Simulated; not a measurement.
# Bands by layer and vacuum level of the (100) face of fcc Pb (6-atom slab), part 2 of 3

Aim: the bands that angle-resolved photoemission would see on the (100) face of fcc Pb (6-atom slab), and the vacuum level. Spin–orbit coupling is left out of the bands unless a step names it.

DFT, PBEsol, plane-wave PAW, default files, scalar-relativistic.

So far, work function, upper face (eV): step 3 (relaxing the atoms) 3.84.

## Step 4: Layer-resolved bands, DOS and potential

The main run: bands along the zone's path, each state's share in the top and middle regions, the DOS and the planar potential.

Input file input.yaml:

```yaml
crystal:
  lattice:
    - [3.5002068511, 0.0, 0.0]
    - [-3.5002068511, 3.5002068511, 0.0]
    - [0.0, 0.0, 25.3751]
  atoms:
    - { symbol: Pb, position: [1.0, 1.0, 0.7371299425] }
    - { symbol: Pb, position: [1.0, 0.5, 0.648347623] }
    - { symbol: Pb, position: [1.0, 1.0, 0.548768675] }
    - { symbol: Pb, position: [1.0, 0.5, 0.451231325] }
    - { symbol: Pb, position: [1.0, 1.0, 0.351652377] }
    - { symbol: Pb, position: [1.0, 0.5, 0.2628700575] }
kpoints:
  mp_grid: { grid: [16, 16, 1] }
scf:
  occupations: { method: fermi_dirac, width: 0.05 }
  n_extra_bands: 11
hamiltonian:
  xc: pbesol
  pseudopotentials: { kind: paw }
output:
  forces: true
  write_potential: true
  volumetric_format: []
  efg: { contact_densities: true }
  dos:
    projected: true
    de: 0.05
    e_range: [-30, 12]
    method: { smearing: { sigma: 0.15, scheme: gaussian } }
  eigenstates:
    kpoints:
      - [0.5, 0.0, 0.0]
      - [0.45833333, 0.0, 0.0]
      - [0.41666667, 0.0, 0.0]
      - [0.375, 0.0, 0.0]
      - [0.33333333, 0.0, 0.0]
      - [0.29166667, 0.0, 0.0]
      # [... 29 more points ...]
      - [0.05555556, 0.05555556, 0.0]
      - [0.02777778, 0.02777778, 0.0]
    e_range: [-8.0, 4.0]
    unfold:
      supercell_matrix: [[1, 0, 0], [0, 1, 0], [0, 0, 1]]
      layers:
        axis: 3
        edges: [0.105235, 0.401442, 0.401542, 0.598457, 0.598557, 0.894764]
```

Run with:

```
$ dft run input.yaml --threads 2 --pin off --max-ram 6144MiB --backend cpu --events-out ev --progress --plain --runs-dir out
```

Numbers of over 12 decimals in the logs are rounded to 6 here.

The program printed:

```text
[...]
Crystal: 6 atoms, lattice volume = 310.882 Å³
Basis set: ecut = 420 eV, 6073 PW (Γ), exchange–correlation on 48×72×360 points (8 copies of the dense FFT grid, shifted against one another)
Bands: 53, of which v1, the nominal top of the filled ones, is band 42 counted from 1 (41 counted from 0)
Symmetry: 16 space group operations
[...]
k-points: 45 of 256
[...]
SCF iter   1: F=—  HF=-70529.046700 eV  |F-HF|=—  |Δ(HF+E_count)|=         —  Δρ=1.82e-3  dr2=6.33e-2  ethr=1.77e-3  ⟨swp⟩=8.3  Hψ=10441  notcnv=0  defer=21
[...]
SCF iter   6: F=-70529.040831 eV  HF=-70529.040831 eV  |F-HF|=2.26e-8  |Δ(HF+E_count)|=   1.59e-7  Δρ=4.31e-6  dr2=8.31e-8  ethr=1.19e-10  ⟨swp⟩=16.1  Hψ=23987  notcnv=0
SCF 1 converged in 6 iterations: F = -70529.040831 eV  dr2 = 8.31e-8
[...]
SCF converged after 6 iterations
Free energy (F): -70529.040831 eV
[...]
Internal energy: -70529.021441 eV  (E = F + TS)
E sigma→0 (E₀):  -70529.031136 eV
Entropy (-TS):   -0.019390 eV (-3.232 meV/atom)
Fermi energy:    4.753134 eV
[...]
--- Forces (eV/Å), atoms counted from 1 ---
  atom   1  Pb     0.00000000     0.00000000     0.02780068
  atom   2  Pb     0.00000000     0.00000000    -0.03195198
  atom   3  Pb     0.00000000     0.00000000    -0.11212593
  atom   4  Pb     0.00000000     0.00000000     0.11212593
  atom   5  Pb     0.00000000     0.00000000     0.03195198
  atom   6  Pb     0.00000000     0.00000000    -0.02780068
  max |Σ_I F_I| component: 6.94e-18 eV/Å
[...]
atom   1  Pb V_zz =    +1.568257   η = 0.0000   by run symmetry: allowed
            electrostatic potential = -17473.926610 V   contact ρ = 16511716.838905 e/Å³
  atom   2  Pb V_zz =    -4.273815   η = 0.0000   by run symmetry: allowed
            electrostatic potential = -17474.026786 V   contact ρ = 16511731.258861 e/Å³
  atom   3  Pb V_zz =    +0.769366   η = 0.0000   by run symmetry: allowed
            electrostatic potential = -17473.930344 V   contact ρ = 16511747.527306 e/Å³
  atom   4  Pb V_zz =    +0.769366   η = 0.0000   by run symmetry: allowed
            electrostatic potential = -17473.930344 V   contact ρ = 16511747.527306 e/Å³
  atom   5  Pb V_zz =    -4.273815   η = 0.0000   by run symmetry: allowed
            electrostatic potential = -17474.026786 V   contact ρ = 16511731.258861 e/Å³
  atom   6  Pb V_zz =    +1.568257   η = 0.0000   by run symmetry: allowed
            electrostatic potential = -17473.926610 V   contact ρ = 16511716.838905 e/Å³
--- Band table (eV; the first three rows and the last of 45) ---
  k-point 0: bands = [... 38 lower, 5.0793, 6.8395, 6.8577, 6.8577, 7.2352, 7.2352, 8.0097, 8.1137, ... 7 higher]
  k-point 1: bands = [... 38 lower, 4.9505, 6.2823, 6.5839, 6.9090, 6.9168, 7.2920, 7.8570, 7.9935, ... 7 higher]
  k-point 2: bands = [... 38 lower, 4.4639, 5.2827, 5.7854, 6.3767, 7.0884, 7.0929, 7.4607, 7.9973, ... 7 higher]
  k-point 44: bands = [... 38 lower, 1.9239, 1.9239, 2.7878, 2.7878, 4.1691, 4.1691, 5.1987, 5.1987, ... 7 higher]
```

It took 34 s on 2 threads of Arm Neoverse V2, shared host; peak memory 0.9 GiB.

Numbers from this step:

| Quantity | Value |
| --- | --- |
| free energy | -70529.0408 eV |
| energy at zero smearing | -70529.0311 eV |
| smearing term TS | 0.01939 eV |
| Fermi energy | 4.753 eV |
| share of occupied states in no projected shell | 0.0028 of the occupied states in the window |
| DOS at the Fermi level | 2.346 states/eV/cell |
| work function, upper face | 3.834 eV |
| work function, lower face | 3.834 eV |

A(k,E), total over k along the path and E. Zero: Fermi level.

Values in eV⁻¹, 12 rows by 16 columns, each cell a mean:
```
3.9 1.6 2.2 2.6 1.3 1.1 1.2 1.3 1.4 2.0 3.4 2.4 2.1 1.3 1.1 1.2
3.4 1.9 2.0 1.4 1.1 1.3 1.0 1.1 2.1 2.5 2.0 1.8 1.3 1.1 1.3 1.0
2.0 2.4 2.5 1.0 0.7 1.4 0.4 0.2 2.0 2.3 0.7 1.6 1.1 0.7 1.4 0.4
1.5 3.4 3.1 0.9 0.7 1.3 1.1 0.7 1.7 2.6 1.1 1.6 1.0 0.7 1.3 1.1
2.8 3.7 1.8 0.6 0.6 1.8 1.3 1.7 1.6 2.5 1.7 2.0 0.7 0.6 1.8 1.3
2.8 1.2 0.3 1.0 1.0 1.6 1.7 1.6 2.4 2.5 2.5 1.5 1.0 1.0 1.6 1.7
1.6 0.2 0.1 0.1 0.2 0.4 1.9 1.9 1.0 0.3 1.6 0.2 0.1 0.2 0.4 1.9
0.2 0.1 0.1 0.0 0.0 0.1 1.1 1.3 0.2 0.1 0.2 0.1 0.0 0.0 0.1 1.1
0.2 0.1 0.1 0.0 0.0 0.1 0.1 0.1 0.1 0.1 0.1 0.1 0.0 0.0 0.1 0.1
0.4 0.2 0.1 0.1 0.0 0.1 0.1 0.1 0.1 0.1 0.1 0.1 0.1 0.0 0.1 0.1
4.6 1.8 0.9 0.4 0.3 0.4 0.1 0.0 0.6 1.2 0.2 0.6 0.4 0.3 0.4 0.1
2.0 1.7 1.2 1.0 0.9 1.5 0.7 0.2 2.3 2.4 2.7 1.5 1.0 0.9 1.5 0.7
```
Columns: k along the path (Å⁻¹) from 0 to 5.07 (not evenly spaced); rows upwards: E (eV) from -7.7 to 1.71.

A(k,E), top over k along the path and E. Zero: Fermi level.

Ten even steps from '_' (0.01 eV⁻¹) to '@' (2.59 eV⁻¹), each cell a mean:
```
====::....::--..::....__..__..::..::------------..--........
++==::::::==--____..::::::::..::::..++++----::..__....::..::
**--..::::::..__..::..........::------::--::..::__..::......
::::::::::--..::........______::::::::__....::............__
..::--------..__......________..==--..__....::..__......____
::::::--++::______::....______..----..__::::..______::....__
..::++++++....____::..::..__....--++::......::..____::..::__
__--++==::..::::::::--....::....::--::::..::::::::::::--....
--==----....________::..::::::..::--::::..::..______..::..::
::--::____....____..::::..__..--==--====--::....____..::::..
++--..________....__..::--------....::::::..__......__..::--
--..__________________::::::::::____..::..____________..::::
______________________::::..::__________________________::..
________________________::::..____________________________::
____________________________________________________________
____________________________________________________________
____________________________________________________________
____________________________________________________________
::..________________________________________________________
@@**--::..______________________..::________________________
--==::::::............________..------..::::............____
__--........______..::--______==::..==++::::..______..::::__
```
Columns: k along the path (Å⁻¹) from 0 to 5.07 (not evenly spaced); rows upwards: E (eV) from -7.7 to 1.71.

A(k,E), middle over k along the path and E. Zero: Fermi level.

Ten even steps from '0' (0.01 eV⁻¹) to '9' (2.55 eV⁻¹), each cell a mean:
```
561123512110101101231232121000
431236201211231211551223011212
521332100200112232333221002001
312222111211100223302131112110
124322100020000153101211001200
431331000011000224102200000110
124331000012101123111110000121
146541101111121123221121011112
564531000020222123211220001212
132101100231000254323321012210
331000122022111311423101210221
420000000002111300242000000121
100000000003324100000000000033
000000000000342000000000000014
000000000000000000000000000000
000000000000000000000000000000
000000000000000000000000000000
000000000000000000000000000000
100000000000000000000000000000
952211000000000012000000000000
353111222220000122202212222200
032100000011000332552000000110
```
Columns: k along the path (Å⁻¹) from 0 to 5.07 (not evenly spaced); rows upwards: E (eV) from -7.7 to 1.71.

Peaks of A(k,E) at the labelled points: for each region the eleven nearest the zero at most, each over 6 % of that point's highest, and the highest may be left out; weight and spread sum the levels within three half widths or 0.3 eV, so near peaks share levels. Peaks of the spectral function, the first 40 of 73 rows:

```
point  weight on  E (eV)  A (1/eV)  weight near the peak  rms spread of levels (eV)
(½,0)      total   -6.68     11.13                     6                       0.06
(½,0)      total    -3.2     4.931                     4                      0.192
(½,0)      total   -2.84     4.999                     4                      0.192
(½,0)      total   -1.96     4.531                     2                          0
(½,0)      total   -0.58     4.525                     2                          0
(½,0)      total    0.46      5.49                     4                      0.155
(½,0)      total    0.76     5.973                     6                      0.261
(½,0)      total    1.08     5.543                     4                      0.164
(½,0)      total    1.66      4.73                     2                          0
(½,0)        top   -6.66     3.672                 2.001                      0.061
(½,0)        top    -3.2     1.436                 1.434                      0.186
(½,0)        top   -2.84     2.104                 1.434                      0.186
(½,0)        top   -1.96     1.263                 0.546                          0
(½,0)        top   -0.58     1.242                 0.542                          0
(½,0)        top    0.48     1.549                 1.361                      0.149
(½,0)        top    0.76     2.407                 2.155                      0.242
(½,0)        top    1.08     2.164                 1.672                      0.164
(½,0)        top    1.66     1.442                 0.593                          0
(½,0)     middle   -6.72      3.97                 1.996                      0.044
(½,0)     middle   -3.22     2.061                 1.131                      0.149
(½,0)     middle   -1.96     2.006                 0.907                          0
(½,0)     middle   -0.58      2.04                 0.915                          0
(½,0)     middle    0.44     2.408                 1.276                      0.122
(½,0)     middle    1.08     1.213                 0.654                      0.159
(½,0)     middle    1.66     1.847                 0.815                          0
    Γ      total   -7.12     2.128                     1                          0
    Γ      total   -2.76     2.165                     1                          0
    Γ      total   -1.38     2.188                     1                          0
    Γ      total    0.32     2.222                     1                          0
    Γ        top   -7.12     0.649                 0.305                          0
    Γ        top   -2.76     0.639                 0.293                          0
    Γ        top   -1.38     0.911                 0.419                          0
    Γ        top    0.32     0.781                 0.352                          0
    Γ     middle   -7.12     0.829                  0.39                          0
    Γ     middle   -2.76     0.886                 0.413                          0
    Γ     middle   -1.38     0.362                  0.16                          0
    Γ     middle    0.32     0.649                 0.292                          0
(0,½)      total   -3.92     4.353                     2                          0
(0,½)      total   -2.98     4.394                     2                          0
(0,½)      total    -1.7     4.322                     2                          0
```

The DOS has structure finer than the step of the table below, so its rows give means over 1 eV, whole bins alone (the curve runs from -19.1 to 1.57 eV). Peaks (eV: height): total -16.9: 132; Pb 6p -2.5: 4.68, -0.9: 3.33, 0.4: 3.87, 1.1: 5.21; Pb 6s -7.5: 3.86, -7.0: 4.45, -1.6: 0.656; Pb 5d -16.9: 131.

Table of DOS by E, zero at the Fermi level; means over each step; values in states/eV/cell:

```
E (eV)   total   Pb 6p   Pb 6s    Pb 5d
   -18  0.0125  2.4e-5  1.0e-5   0.0124
   -17    59.7   0.124  0.0430     59.5
   -16   0.296  3.0e-4  3.4e-5    0.296
   -15       0       0       0        0
   -14       0       0       0        0
   -13       0       0       0        0
   -12   0.129  0.0177   0.112        0
   -11    1.04   0.282   0.752  0.00189
   -10    1.54   0.478    1.05  0.00675
    -9    2.25   0.603    1.63   0.0140
    -8    3.65   0.578    3.04   0.0242
    -7    3.37   0.238    3.11   0.0131
    -6  0.0184  2.0e-4  0.0181        0
    -5       0       0       0        0
    -4   0.505   0.476  0.0186  0.00119
    -3    2.68    2.46   0.173   0.0112
    -2    4.19    3.67   0.439   0.0190
    -1    3.06    2.59   0.405   0.0124
     0    3.25    2.83   0.332   0.0146
     1    3.97    3.55   0.283   0.0157
```

Simulated valence spectra by photon energy, shown to 13 eV, since a deeper line would dwarf them at some energies; the 100 % can be that line's tail at the edge; this run's widths, added to any smearing of the DOS itself: Gaussian 0.2 eV, Lorentzian 0.2 eV plus 0.05 an eV of depth. Table of intensity by binding energy, zero at the Fermi level; values in % of the maximum within 13 eV:

```
binding energy (eV)  21.2 eV  40.8 eV  1486.7 eV  5950 eV
               -1.0     2.61     5.65       6.52     4.81
               -0.5     5.38     6.69       8.34     6.81
                0.0     36.4     15.6       25.5     27.0
                0.5     69.8     24.8       44.6     49.7
                1.0     79.8     28.0       51.2     57.4
                1.5     84.4     29.1       54.6     61.5
                2.0     88.8     29.6       56.9     63.7
                2.5     97.1     31.5       61.2     68.6
                3.0     57.9     22.1       39.7     42.6
                3.5     32.4     16.1       26.9     27.0
                4.0     14.7     12.8       18.2     16.2
                4.5     5.19     11.5       14.4     11.1
                5.0     3.58     12.0       15.0     11.4
                5.5     3.61     13.0       17.3     13.7
                6.0     5.19     14.5       22.6     19.7
                6.5     12.9     17.4       42.3     44.0
                7.0     29.7     22.6       80.6     91.7
                7.5     35.3     26.2       88.6     99.8
                8.0     34.8     28.6       85.6     94.3
                8.5     29.6     29.7       73.7     77.7
                9.0     26.3     31.7       66.9     67.2
                9.5     22.3     34.2       62.2     59.0
               10.0     19.1     37.6       60.8     54.5
               10.5     15.8     42.1       61.6     52.1
               11.0     10.2     47.7       62.5     48.8
               11.5        -     55.4       64.8     45.9
               12.0        -     66.0       69.8     44.4
               12.5        -     81.1       82.3     49.7
```

Maxima picked by a test of local sharpness, so broad peaks and shoulders can be missing; peaks within 0.45 eV of a curve's cut are left out. Valence peaks, by row:

```
photon energy (eV)  binding energy (eV)  height (% of the maximum within 13 eV)  main shell  its share (%)
              21.2                 7.75                                   36.06       Pb 6s          63.94
              21.2                  2.4                                     100       Pb 6p             97
              21.2                  1.7                                   88.31       Pb 6p          95.74
              21.2                    1                                    80.3       Pb 6p          95.62
              21.2                 0.35                                   73.08       Pb 6p          96.04
              40.8                 16.9                                    5262       Pb 5d          99.99
              40.8                  2.4                                   32.23       Pb 6p          66.62
              40.8                 1.65                                   29.95       Pb 6p          68.89
              40.8                    1                                   28.18       Pb 6p          69.36
              40.8                 0.35                                   25.62       Pb 6p          68.77
              1487                16.95                                    5170       Pb 5d          99.97
              1487                 7.65                                   89.08       Pb 6s          69.78
              1487                  2.4                                    62.8       Pb 6p          70.69
              1487                  1.7                                    57.1       Pb 6p          65.87
              1487                    1                                   51.49       Pb 6p          65.11
              1487                 0.35                                   46.66       Pb 6p          66.23
              5950                16.95                                    2999       Pb 5d          99.93
              5950                  7.6                                     100       Pb 6s          81.06
              5950                  2.4                                   70.51       Pb 6p          76.64
              5950                  1.7                                   64.37       Pb 6p          70.58
              5950                    1                                   57.79       Pb 6p           69.7
              5950                 0.35                                   52.24       Pb 6p          71.25
```

[end of part 2 of 3]

[Logs are printed without paths, hosts, clocks, repeated set-up lines and the standing remarks that a program may print on its own settings, such as how far it seeks lower states.]

[Hosts, paths, dates, database ids (printed as entryN), source tags and the programs' standing remarks are cut or masked in the printed files.]

[Maps of the electrostatic potential energy from the program leave out the sawtooth potential of an applied field or a dipole correction, so their vacuum need not be flat; work functions include it.]
